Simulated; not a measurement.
# hypothetical CoNi3N: which magnetic order is lowest, part 2 of 2

Does hypothetical CoNi3N prefer parallel or opposed moments?

Plane-wave spin-polarised DFT; first run at PBE; each input names its own settings.

So far, largest site moment (μB): step 4 (start 1: ferro ++++) 1.99; step 5 (run 2 (antiferro q=(0,0,1/2) +−+−+−−+)) 1.98.

## 6. Order 3, typed as antiferro q=(0,0,1/2) +−+−−++−

Level of this step: PBE; plane-wave spin-polarised DFT, collinear, default PAW files, self-consistent single point.

The density is converged from the given moments; the state reached depends on that start.

The cell is doubled to 10 atoms to hold this order.

File input.yaml:

```yaml
crystal:
  lattice:
    - [3.74242052, 0.0, 0.0]
    - [0.0, 3.74242052, 0.0]
    - [0.0, 0.0, 7.48484104]
  atoms:
    - { symbol: Ni, position: [0.0, 0.5, 0.25], spin: 1.0 }
    - { symbol: Ni, position: [0.0, 0.5, 0.75], spin: -1.0 }
    - { symbol: Ni, position: [0.5, 0.5, 0.0], spin: 1.0 }
    - { symbol: Ni, position: [0.5, 0.5, 0.5], spin: -1.0 }
    - { symbol: Ni, position: [0.5, 0.0, 0.25], spin: -1.0 }
    - { symbol: Ni, position: [0.5, 0.0, 0.75], spin: 1.0 }
    - { symbol: Co, position: [0.0, 0.0, 0.0], spin: 2.0 }
    - { symbol: Co, position: [0.0, 0.0, 0.5], spin: -2.0 }
    - { symbol: "N", position: [0.5, 0.5, 0.25] }
    - { symbol: "N", position: [0.5, 0.5, 0.75] }
magnetization:
  spin_polarized: true
kpoints:
  mp_grid: { grid: [12, 12, 6] }
hamiltonian:
  xc: pbe
scf:
  occupations: { method: fermi_dirac, width: 0.05 }
  lower_state_search: "off"
checkpoint:
  write: ground.run
  compress: false
  write_wavefunctions: false
  write_every: 100000
```

Launch:

```console
> dft run input.yaml --threads 2 --pin off --max-ram 5120MiB --backend cpu --events-out ev --progress --plain --runs-dir out
```

Numbers of over 12 decimals in the logs are rounded to 6 here.

The program printed:

```text
[...]
Crystal: 10 atoms, lattice volume = 104.831 Å³
Basis set: ecut = 420 eV, 2041 PW (Γ)
Bands: 98, of which v1, the nominal top of the filled ones, is band 76 counted from 1 (75 counted from 0)
Symmetry: 8 space group operations
[...]
k-points: 112 of 864 (time reversal used)
[...]
Starting moments: Σ|m| = 10 μB on 8 of 10 sites
[...]
Free energy (F): -46056.904196 eV
[...]
Internal energy: -46056.765253 eV  (E = F + TS)
E sigma→0 (E₀):  -46056.834724 eV
Entropy (-TS):   -0.138942 eV (-13.894 meV/atom)
Fermi energy:    16.573781 eV
[...]
[key lines of the parts left out:]
SCF converged after 27 iterations
Magnetization: 0.0000 μB (76.0000 up, 76.0000 down)
```

Elapsed: 2.3 min, on 2 threads of Arm Neoverse V2, shared host; peak memory 1.4 GiB; 4.5 min of CPU time.

Site moment by atom:

```
atom  site moment (μB)
 Ni1              0.00
 Ni2              0.00
 Ni3              0.18
 Ni4             -0.18
 Ni5              0.00
 Ni6              0.00
 Co7              1.98
 Co8             -1.98
  N9              0.00
 N10              0.00
```

The run ends antiferromagnetic, with moments up to 1.98 μB; some typed moments fell under 0.15 μB, 12.9 meV an atom above the first run in free energy.

## 7. Order 4, typed as antiferro q=(1/2,1/2,1/2) +−+−+−+−

A self-consistent run from these starting moments shows which magnetic state they lead to.

This order needs a doubled cell of 10 atoms.

This run holds the same structure in another cell (a 3.742 → 7.485 Å, b 3.742 → 5.293 Å, c 7.485 → 5.293 Å, α 90.0 → 60.0°, β 90.0 → 45.0°, γ 90.0 → 45.0°).

input.yaml, the sections that differ from step 6:

```yaml
crystal:
  lattice:
    - [7.48484104, 0.0, 0.0]
    - [3.74242052, 3.74242052, 0.0]
    - [3.74242052, 0.0, 3.74242052]
  atoms:
    - { symbol: Ni, position: [0.5, 0.5, 0.5], spin: 1.0 }
    - { symbol: Ni, position: [0.0, 0.5, 0.5], spin: -1.0 }
    - { symbol: Ni, position: [0.0, 0.5, 0.0], spin: 1.0 }
    - { symbol: Ni, position: [0.5, 0.5, 0.0], spin: -1.0 }
    - { symbol: Ni, position: [0.0, 0.0, 0.5], spin: 1.0 }
    - { symbol: Ni, position: [0.5, 0.0, 0.5], spin: -1.0 }
    - { symbol: Co, position: [0.0, 0.0, 0.0], spin: 2.0 }
    - { symbol: Co, position: [0.5, 0.0, 0.0], spin: -2.0 }
    - { symbol: "N", position: [0.75, 0.5, 0.5] }
    - { symbol: "N", position: [0.25, 0.5, 0.5] }
kpoints:
  mp_grid: { grid: [6, 12, 12] }
# magnetization, hamiltonian, scf, checkpoint: as in step 6
```

The program printed:

```text
[...]
Crystal: 10 atoms, lattice volume = 104.831 Å³
Basis set: ecut = 420 eV, 2085 PW (Γ)
Bands: 98, of which v1, the nominal top of the filled ones, is band 76 counted from 1 (75 counted from 0)
Symmetry: 12 space group operations
[...]
k-points: 98 of 864
[...]
Starting moments: Σ|m| = 10 μB on 8 of 10 sites
[...]
Free energy (F): -46056.809902 eV
[...]
Internal energy: -46056.667036 eV  (E = F + TS)
E sigma→0 (E₀):  -46056.738469 eV
Entropy (-TS):   -0.142865 eV (-14.287 meV/atom)
Fermi energy:    16.560902 eV
[...]
[key lines of the parts left out:]
SCF converged after 21 iterations
Magnetization: 0.0000 μB (76.0000 up, 76.0000 down)
```

Elapsed: 47 s, on 2 threads; peak memory 1.3 GiB; 93 s of CPU time.

The run ends antiferromagnetic, with moments up to 1.95 μB; some typed moments fell under 0.15 μB, 22.3 meV an atom above the first run in free energy.

## 8. Ranking

Lowest of the starts tried; no proof of the ground state; «order kept» is no where a typed moment turned over or fell under 0.15 μB. Ranking, by row:

```
                       typed order        final state  order kept  energy over the lowest (meV an atom)  energy (meV a magnetic atom)  largest moment (μB)  net moment (μB a cell)  atoms
                        ferro ++++      ferromagnetic         yes                                     0                             0                1.993                   2.959      5
    antiferro q=(0,0,1/2) +-+--++-  antiferromagnetic          no                                 12.88                          16.1                1.978                       0     10
    antiferro q=(0,0,1/2) +-+-+--+  antiferromagnetic          no                                 12.88                          16.1                1.978                       0     10
antiferro q=(1/2,1/2,1/2) +-+-+-+-  antiferromagnetic          no                                 22.31                         27.88                1.952                       0     10
```

## 9. Summary of results

* lowest state found: ferromagnetic (typed ferro ++++)
* largest site moment in that state: 1.99 μB
* net moment a cell in that state: 2.96 μB
* next state: antiferromagnetic, 16.1 meV a magnetic atom higher

**Reading.** Of the runs that finished, the ferromagnetic state from the start «ferro ++++» lies lowest, with moments up to 1.99 μB, 16 meV a magnetic atom below the next, an antiferromagnetic state. 3 of 4 starts lost or turned typed moments, so their energies belong to the state reached, not the one typed. Over both relaxations the volume changed by +8.4 %. The shortest Co–Co distance went from 3.64 to 3.74 Å.

Caveats: Only free energies at a smearing of 0.05 eV are compared; with states at the Fermi level the differences shift at zero width. Only the starts of this study were tried; further patterns, canted and longer-period orders are not in the ranking. The program's own search for lower states was off in the run that this rests on. The compound is invented; its stability against other structures was not tested.

[Logs and program files are shortened in this print: banners, set-up blocks, solver, clock and traceback lines can be left out without a mark of their own.]

[Logs are printed without paths, hosts, clocks, repeated set-up lines and the standing remarks that a program may print on its own settings, such as how far it seeks lower states.]

[Hosts, paths, dates, database ids (printed as entryN), source tags and the programs' standing remarks are cut or masked in the printed files.]

[Where a cell is said to come from a database of computed structures, the database is the Materials Project.]
